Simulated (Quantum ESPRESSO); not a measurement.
# CdS (Hawleyite): phonons by level of theory, part 4 of 7

Aim: how far do the phonons of CdS (Hawleyite) hang on the functional and the potentials?

Quantum ESPRESSO 7.5; DFT LDA, scalar-relativistic, plane waves, PseudoDojo norm-conserving pseudopotentials.

So far. Step 10 (Zone-centre response, PBE, PseudoDojo NC): The acoustic modes at Γ come out as far as 1.4 cm⁻¹ from zero, where they should vanish, a small numerical error; the Born charges miss their sum rule by 0.020 e, which is fair. Step 11 (Modes with the sum rule, PBE, PseudoDojo NC): With PBE and PseudoDojo NC the highest optical mode lies at 216 cm⁻¹, -11.4 % from the first level, in a cell 9.1 % larger.

## Step 14: Relaxation, PBE+D3(BJ), GBRV ultrasoft

Level of this step: DFT PBE+D3(BJ), scalar-relativistic, plane waves, GBRV ultrasoft pseudopotentials (Quantum ESPRESSO).

File relax.in:

```
 &control
    calculation='vc-relax',
    prefix='x',
    outdir='./tmp',
    pseudo_dir='./pseudo',
    tprnfor=.true.,
    tstress=.true.,
    forc_conv_thr=2.0d-05,
    etot_conv_thr=1.0d-07,
    nstep=40,
 /
 &system
    ibrav=0,
    nat=2,
    ntyp=2,
    ecutwfc=48,
    ecutrho=288.0,
    occupations='fixed',
    nbnd=11,
    vdw_corr='grimme-d3',
    dftd3_version=4,
    dftd3_threebody=.false.,
 /
 &electrons
    conv_thr=1.0d-11,
    mixing_beta=0.7,
    electron_maxstep=100,
 /
 &ions
 /
 &cell
    press_conv_thr=0.2,
 /
ATOMIC_SPECIES
 Cd    112.4140  Cd.upf
 S      32.0600  S.upf
CELL_PARAMETERS angstrom
    -2.930032650    0.000000000    2.930032650
     0.000000000    2.930032650    2.930032650
    -2.930032650    2.930032650    0.000000000
ATOMIC_POSITIONS crystal
 Cd     0.000000000   0.000000000   0.000000000
 S      0.250000000   0.250000000   0.250000000
K_POINTS automatic
 8 8 8 0 0 0
```

The run is started by

```console
$ OMP_NUM_THREADS=1 mpirun -n 4 pw.x -nk 4 -in relax.in > relax.out
```

What it wrote:

```text
[banners, grids, parts of the stress and lines that vanish by symmetry left out]
[banner, memory and clock lines left out]
Program PWSCF v.7.5

[...]
kinetic-energy cutoff     =      48.0000  Ry
     charge density cutoff     =     288.0000  Ry
     scf convergence threshold =      1.0E-11
[...]
energy convergence thresh.=      1.0E-07
     force convergence thresh. =      2.0E-05
     press convergence thresh. =      2.0E-01
     Exchange-correlation=  SLA  PW   PBX  PBC
                           (   1   4   3   4   0   0   0)
[...]
24 Sym. Ops. (no inversion) found
[...]
number of k points=    29
[...]
End of self-consistent calculation
[...]
highest occupied, lowest unoccupied level (ev):     5.4523    6.5371
!    total energy              =    -138.96055158 Ry
[...]
convergence has been achieved in  12 iterations
[...]
kinetic-energy cutoff     =      48.0000  Ry
     charge density cutoff     =     288.0000  Ry
     scf convergence threshold =      1.0E-13
[...]
press convergence thresh. =      2.0E-01
     Exchange-correlation=  SLA  PW   PBX  PBC
                           (   1   4   3   4   0   0   0)
[...]
24 Sym. Ops. (no inversion) found
[...]
number of k points=    29
[...]
End of self-consistent calculation
[...]
highest occupied, lowest unoccupied level (ev):     5.4796    6.5689
!    total energy              =    -138.96054175 Ry
[...]
convergence has been achieved in  15 iterations
[...]
atom    1 type  1   force =     0.00000000   -0.00000000   -0.00000000
     atom    2 type  2   force =     0.00000000    0.00000000   -0.00000000
     Total force =     0.000000     Total SCF correction =     0.000000
[...]
total   stress  (Ry/bohr**3)                   (kbar)     P=        0.07
[...]
XML data file, charge density, pseudopotentials, collected wavefunctions
```

Run time: 27 s. Hardware: 4 MPI ranks of Arm Neoverse V1, shared host.

Little changed from the start: no atom moved by 0.005 Å and no cell edge by 0.1 %.

This step gave:

| Quantity | Value |
| --- | --- |
| volume per atom | 25.10 Å³ |
| pressure | 0.007000 GPa |
| gap on the k-mesh | 1.089 eV |

The volume changes by -0.2 % from the cell with which this run began.

## Step 15: Self-consistent run for the response, PBE+D3(BJ), GBRV ultrasoft

File scf.in:

```
 &control
    calculation='scf',
    prefix='x',
    outdir='./tmp',
    pseudo_dir='./pseudo',
    tprnfor=.true.,
    tstress=.true.,
 /
 &system
    ibrav=0,
    nat=2,
    ntyp=2,
    ecutwfc=40.0,
    ecutrho=240.0,
    occupations='fixed',
    nbnd=11,
    vdw_corr='grimme-d3',
    dftd3_version=4,
    dftd3_threebody=.false.,
 /
 &electrons
    conv_thr=1.0d-12,
    mixing_beta=0.7,
    electron_maxstep=100,
 /
ATOMIC_SPECIES
 Cd    112.4140  Cd.upf
 S      32.0600  S.upf
CELL_PARAMETERS angstrom
    -2.927936029    0.000000000    2.927936029
     0.000000000    2.927936029    2.927936029
    -2.927936029    2.927936029    0.000000000
ATOMIC_POSITIONS crystal
 Cd     0.000000000   0.000000000   0.000000000
 S      0.250000000   0.250000000   0.250000000
K_POINTS automatic
 8 8 8 0 0 0
```

The run is started by

```console
$ OMP_NUM_THREADS=1 mpirun -n 4 pw.x -nk 4 -in scf.in > scf.out
```

What it wrote:

```text
[banners, grids, parts of the stress and lines that vanish by symmetry left out]
[banner, memory and clock lines left out]
Program PWSCF v.7.5

[...]
kinetic-energy cutoff     =      40.0000  Ry
     charge density cutoff     =     240.0000  Ry
     scf convergence threshold =      1.0E-12
[...]
Exchange-correlation=  SLA  PW   PBX  PBC
                           (   1   4   3   4   0   0   0)
[...]
24 Sym. Ops. (no inversion) found
[...]
number of k points=    29
[...]
End of self-consistent calculation
[...]
highest occupied, lowest unoccupied level (ev):     5.4796    6.5688
!    total energy              =    -138.96005082 Ry
[...]
convergence has been achieved in  12 iterations
[...]
atom    1 type  1   force =    -0.00000000   -0.00000000    0.00000000
     atom    2 type  2   force =     0.00000000    0.00000000   -0.00000000
     Total force =     0.000000     Total SCF correction =     0.000000
[...]
total   stress  (Ry/bohr**3)                   (kbar)     P=        0.27
[...]
XML data file, charge density, pseudopotentials, collected wavefunctions
```

The job ended after 4.7 s (4 MPI ranks; 18 s of CPU time).

This step gave:

```yaml
pressure: 0.02700 GPa
```

## Step 16: Hessian of the dispersion term, PBE+D3(BJ), GBRV ultrasoft

The dispersion term is no part of the electronic response, so its second derivatives are made apart and read by ph.x.

File d3hess.in:

```
 &input
    prefix='x',
    outdir='./tmp',
    step=0.001,
 /
```

The run is started by

```console
$ d3hess.x -in d3hess.in > d3hess.out
```

What it wrote:

```text
[banner, memory and clock lines left out]
Program d3hess v.7.5

     ./tmp/x.save/

     IMPORTANT: XC functional enforced from input :
     Exchange-correlation= PBE
                           (   1   4   3   4   0   0   0)
     Any further DFT definition will be discarded
     Please, verify this is what you really want

     G-vector sticks info

     Check: negative core charge=   -0.000002

     negative rho (up, down):  2.341E-02 0.000E+00

     Differentiation step:           0.001000000000
     DFT-D3 version:    4
     DFT-D3 threebody: F
     Using a general (and memory consuming) algorithm for any q

 |G(force)| =   9.6246792080466430E-003  supercell gradient
 |G(force)| =   1.7164013524852096E-008  supercell gradient for atoms in the unit cell
 |G(force)| =   1.7164013524852096E-008  unit cell gradient

     Number of images for CN:    7   7   7

     Number of images for VdW:   15  15  15

     DFT-D3 dispersion forces in the unit cell:
     atom    1 type  1   force =    -0.00000001    0.00000001    0.00000001
     atom    2 type  2   force =     0.00000001   -0.00000001   -0.00000001

     Number of cells replicated along each semiaxis:   15  15  15

     Number of cells used for Hessian allocations:   15  15  15
     Number of cells in the supercell (Hessian):     29791
     Number of atoms in the supercell (Hessian):     59582
     Hessian allocation dimensions:   1072476

     Three body terms in DFT-D3 disabled for Hessian calculation
     Displacement step:    1   1  -1

 |G(force)| =   1.3493677111350751E-002  supercell gradient
 |G(force)| =   1.1182488573685118E-007  supercell gradient for atoms in the unit cell
 |G(force)| =   1.1182488573685118E-007  unit cell gradient
     Displacement step:    1   1   1

 |G(force)| =   1.3493396007446732E-002  supercell gradient
 |G(force)| =   1.2330584753487164E-007  supercell gradient for atoms in the unit cell
 |G(force)| =   1.2330584753487164E-007  unit cell gradient
 |H(unit cell)| =   2.2368838930340600E-007
     Displacement step:    1   2  -1

 |G(force)| =   1.3493396007446876E-002  supercell gradient
 |G(force)| =   1.2330584753497090E-007  supercell gradient for atoms in the unit cell
 |G(force)| =   1.2330584753497090E-007  unit cell gradient
     Displacement step:    1   2   1

 |G(force)| =   1.3493677111350784E-002  supercell gradient
 |G(force)| =   1.1182488573724523E-007  supercell gradient for atoms in the unit cell
 |G(force)| =   1.1182488573724523E-007  unit cell gradient
 |H(unit cell)| =   2.2368838930399808E-007
     Displacement step:    1   3  -1

 |G(force)| =   1.3493396007446755E-002  supercell gradient
 |G(force)| =   1.2330584753405934E-007  supercell gradient for atoms in the unit cell
 |G(force)| =   1.2330584753405934E-007  unit cell gradient
     Displacement step:    1   3   1

 |G(force)| =   1.3493677111350761E-002  supercell gradient
 |G(force)| =   1.1182488573639273E-007  supercell gradient for atoms in the unit cell
 |G(force)| =   1.1182488573639273E-007  unit cell gradient
 |H(unit cell)| =   2.2368838930365866E-007
     Displacement step:    2   1  -1

 |G(force)| =   9.6247013899189542E-003  supercell gradient
 |G(force)| =   3.1171738863766349E-007  supercell gradient for atoms in the unit cell
 |G(force)| =   3.1171738863766349E-007  unit cell gradient
     Displacement step:    2   1   1

 |G(force)| =   9.6252346152751970E-003  supercell gradient
 |G(force)| =   3.0023642684933714E-007  supercell gradient for atoms in the unit cell
 |G(force)| =   3.0023642684933714E-007  unit cell gradient
 |H(unit cell)| =   6.0051147151755302E-007
     Displacement step:    2   2  -1

 |G(force)| =   9.6252346152751293E-003  supercell gradient
 |G(force)| =   3.0023642684638655E-007  supercell gradient for atoms in the unit cell
 |G(force)| =   3.0023642684638655E-007  unit cell gradient
     Displacement step:    2   2   1

 |G(force)| =   9.6247013899189004E-003  supercell gradient
 |G(force)| =   3.1171738863497331E-007  supercell gradient for atoms in the unit cell
 |G(force)| =   3.1171738863497331E-007  unit cell gradient
 |H(unit cell)| =   6.0051147151647962E-007
     Displacement step:    2   3  -1

 |G(force)| =   9.6252346152748691E-003  supercell gradient
 |G(force)| =   3.0023642685026507E-007  supercell gradient for atoms in the unit cell
 |G(force)| =   3.0023642685026507E-007  unit cell gradient
     Displacement step:    2   3   1

 |G(force)| =   9.6247013899188102E-003  supercell gradient
 |G(force)| =   3.1171738863897957E-007  supercell gradient for atoms in the unit cell
 |G(force)| =   3.1171738863897957E-007  unit cell gradient
 |H(unit cell)| =   6.0051147152269377E-007

     Writing Hessian on file: ./tmp/x.hess
```

It took 1.7 s on 1 thread.

## Step 17: Zone-centre response, PBE+D3(BJ), GBRV ultrasoft

It starts from a fresh copy of the ground state of step 15.

File ph.in:

```
phonons
 &inputph
    prefix='x',
    outdir='./tmp',
    fildyn='g.dyn',
    tr2_ph=1.0d-18,
    epsil=.true.,
 /
0.000000000000 0.000000000000 0.000000000000
```

The run is started by

```console
$ OMP_NUM_THREADS=1 mpirun -n 4 ph.x -nk 4 -in ph.in > ph.out
```

What it wrote:

```text
[banners, grids, parts of the stress and lines that vanish by symmetry left out]
[banner, memory and clock lines left out]
Program PHONON v.7.5

[...]
Exchange-correlation= PBE
                           (   1   4   3   4   0   0   0)
[...]
kinetic-energy cut-off    =      40.0000  Ry
     charge density cut-off    =     240.0000  Ry
     convergence threshold     =      1.0E-18
[...]
Exchange-correlation= PBE
                           (   1   4   3   4   0   0   0)
[...]
q = (   0.0000000   0.0000000   0.0000000 )
     25 Sym.Ops. (with q -> -q+G )
     G cutoff =  372.2223  (  21331 G-vectors)     FFT grid: ( 40, 40, 40)
     G cutoff =  248.1482  (  11575 G-vectors)  smooth grid: ( 32, 32, 32)
     number of k points=    29
[...]
Mode symmetry, T_d (-43m)  point group:
[...]
Dielectric constant
[...]
End of electric fields calculation
          Dielectric constant in cartesian axis
[...]
Ey  (       -0.00000        2.21988       -0.00000 )
      Ez  (       -0.00000       -0.00000        2.21988 )
           atom    2  S     Mean Z*:       -2.22920
      Ex  (       -2.22920       -0.00000       -0.00000 )
      Ey  (       -0.00000       -2.22920       -0.00000 )
      Ez  (       -0.00000        0.00000       -2.22920 )
          Effective charges Sum: Mean:       -0.00932
[...]
Effective charges (d Force / dE) in cartesian axis with asr applied:
           atom    1  Cd    Mean Z*:        2.22454
[...]
atom    2  S     Mean Z*:       -2.22454
[...]
q = (    0.000000000   0.000000000   0.000000000 )
[...]
freq (    1) =       0.086614 [THz] =       2.889137 [cm-1]
     freq (    2) =       0.086614 [THz] =       2.889137 [cm-1]
     freq (    3) =       0.086614 [THz] =       2.889137 [cm-1]
     freq (    4) =       6.978803 [THz] =     232.787801 [cm-1]
     freq (    5) =       6.978803 [THz] =     232.787801 [cm-1]
     freq (    6) =       6.978803 [THz] =     232.787801 [cm-1]
[...]
Mode symmetry, T_d (-43m)  point group:
     freq (   1-   3) =          2.9  [cm-1]   --> T_2  G_15 P_4   I+R
     freq (   4-   6) =        232.8  [cm-1]   --> T_2  G_15 P_4   I+R
```

Wall time 66 s (4 MPI ranks).

Numbers from this step:

```yaml
miss_of_the_charge_sum_rule: 0.009320 e
largest_acoustic_frequency_at_the_zone_centre_before_the_sum_rule: 2.89 cm⁻¹
highest_optical_zone_centre_mode_no_lo_to_term: 232.8 cm⁻¹
lowest_optical_zone_centre_mode: 232.8 cm⁻¹
mean_high_frequency_dielectric_constant: 6.683
largest_born_charge_in_size_third_of_the_trace: 2.229 e
```

Born charge (rows field, columns displacement), before the sum rule (e), principal values of the symmetric part by kind of site:

| atom | atoms with these values | low | middle | high | mean |
| --- | --- | --- | --- | --- | --- |
| Cd1 | 1 | 2.22 | 2.22 | 2.22 | 2.22 |
| S2 | 1 | -2.23 | -2.23 | -2.23 | -2.23 |

In full for S2:

```
-2.23  0.00  0.00
 0.00 -2.23  0.00
 0.00  0.00 -2.23
```

The acoustic modes at Γ come out as far as 2.9 cm⁻¹ from zero, where they should vanish, a small numerical error; the Born charges miss their sum rule by 0.0093 e, which is good.

## Step 18: Modes with the sum rule, PBE+D3(BJ), GBRV ultrasoft

File dynmat.in:

```
 &input
    fildyn='g.dyn',
    asr='simple',
    fileig='dynmat.eig',
    lperm=.true.,
 /
```

The run is started by

```console
$ dynmat.x -in dynmat.in > dynmat.out
```

What it wrote:

```text
[banners, grids, parts of the stress and lines that vanish by symmetry left out]
[banner, memory and clock lines left out]
Program DYNMAT v.7.5

     Reading Dynamical Matrix from file g.dyn
     ...Force constants read
     ...epsilon and Z* read
     A direction for q was not specified:TO-LO splitting will be absent

     Polarizability (A^3 units)
     multiply by 0.345503 for Clausius-Mossotti correction
        22.702912   -0.000000    0.000000
        -0.000000   22.702912    0.000000
[...]
IR activities are in (D/A)^2/amu units

# mode   [cm-1]    [THz]      IR
    1     -0.00   -0.0000    0.0000
    2     -0.00   -0.0000    0.0000
    3     -0.00   -0.0000    0.0000
    4    232.71    6.9764    4.5767
    5    232.71    6.9764    4.5767
    6    232.71    6.9764    4.5767

Electronic dielectric permittivity tensor (relative, adimensional)
[...]
... with zone-center polar mode contributions
[...]
0.000000   10.273620    0.000000
         0.000000    0.000000   10.273620
```

Elapsed: 0.47 s, on 1 thread.

Read from the output:

```yaml
highest_optical_zone_centre_mode_no_lo_to_term: 232.7 cm⁻¹
lowest_optical_zone_centre_mode: 232.7 cm⁻¹
mean_static_dielectric_constant: 10.27
```

Unit eigenvectors of the mass-weighted matrix after the sum rule; no LO-TO term. The modes at Γ (shares of kinetic energy by element, %):

| mode | frequency (cm⁻¹) | symmetry | Cd % | S % |
| --- | --- | --- | --- | --- |
| 1 | 0.0 | acoustic | 78 | 22 |
| 2 | 0.0 | acoustic | 78 | 22 |
| 3 | 0.0 | acoustic | 78 | 22 |
| 4 | 232.7 | T2 | 22 | 78 |
| 5 | 232.7 | T2 | 22 | 78 |
| 6 | 232.7 | T2 | 22 | 78 |

With PBE+D3(BJ) and GBRV ultrasoft the highest optical mode lies at 233 cm⁻¹, -4.6 % from the first level, in a cell 5.1 % larger.

## Step 19: A frozen mode, PBE+D3(BJ), GBRV ultrasoft

The atoms are moved along one mode, by 0.015 Å at most in any Cartesian component, and the restoring forces give its frequency without the response code: a check of the response kernel of this functional.

File frozen.in:

```
 &control
    calculation='scf',
    prefix='x',
    outdir='./tmp',
    pseudo_dir='./pseudo',
    tprnfor=.true.,
 /
 &system
    ibrav=0,
    nat=2,
    ntyp=2,
    ecutwfc=40.0,
    ecutrho=240.0,
    occupations='fixed',
    nbnd=11,
    vdw_corr='grimme-d3',
    dftd3_version=4,
    dftd3_threebody=.false.,
 /
 &electrons
    conv_thr=1.0d-11,
    mixing_beta=0.7,
    electron_maxstep=100,
 /
ATOMIC_SPECIES
 Cd    112.4140  Cd.upf
 S      32.0600  S.upf
CELL_PARAMETERS angstrom
    -2.927936029    0.000000000    2.927936029
     0.000000000    2.927936029    2.927936029
    -2.927936029    2.927936029    0.000000000
ATOMIC_POSITIONS crystal
 Cd    -0.000730578  -0.000730578   0.000730578
 S      0.252561531   0.252561531   0.247438469
K_POINTS automatic
 8 8 8 0 0 0
```

The run is started by

```console
$ OMP_NUM_THREADS=1 mpirun -n 4 pw.x -nk 4 -in frozen.in > frozen.out
```

What it wrote:

```text
[banners, grids, parts of the stress and lines that vanish by symmetry left out]
[banner, memory and clock lines left out]
Program PWSCF v.7.5

[...]
kinetic-energy cutoff     =      40.0000  Ry
     charge density cutoff     =     240.0000  Ry
     scf convergence threshold =      1.0E-11
[...]
Exchange-correlation=  SLA  PW   PBX  PBC
                           (   1   4   3   4   0   0   0)
[...]
4 Sym. Ops. (no inversion) found
[...]
number of k points=    95
[...]
End of self-consistent calculation
[...]
highest occupied, lowest unoccupied level (ev):     5.4849    6.5693
!    total energy              =    -138.95998294 Ry
[...]
convergence has been achieved in  11 iterations
[...]
atom    1 type  1   force =     0.00000000    0.00000000    0.00372452
     atom    2 type  2   force =    -0.00000000   -0.00000000   -0.00372452
     Total force =     0.005267     Total SCF correction =     0.000003

     XML data file, charge density, pseudopotentials, collected wavefunctions
```

Wall time 9.1 s (4 MPI ranks).

Read from the output:

- gap on the k-mesh: 1.084 eV
- frequency from the forces: 232.7 cm⁻¹
- frequency from linear response: 232.7 cm⁻¹

The forces give 232.7 cm⁻¹ against 232.7 cm⁻¹ from linear response after the sum rule.

[end of part 4 of 7]

[Host names and launcher messages were left out of these logs when they were recorded.]

[Logs are printed without paths, hosts, clocks, repeated set-up lines and the standing remarks that a program may print on its own settings, such as how far it seeks lower states.]

[Hosts, paths, dates, database ids (printed as entryN), source tags and the programs' standing remarks are cut or masked in the printed files.]
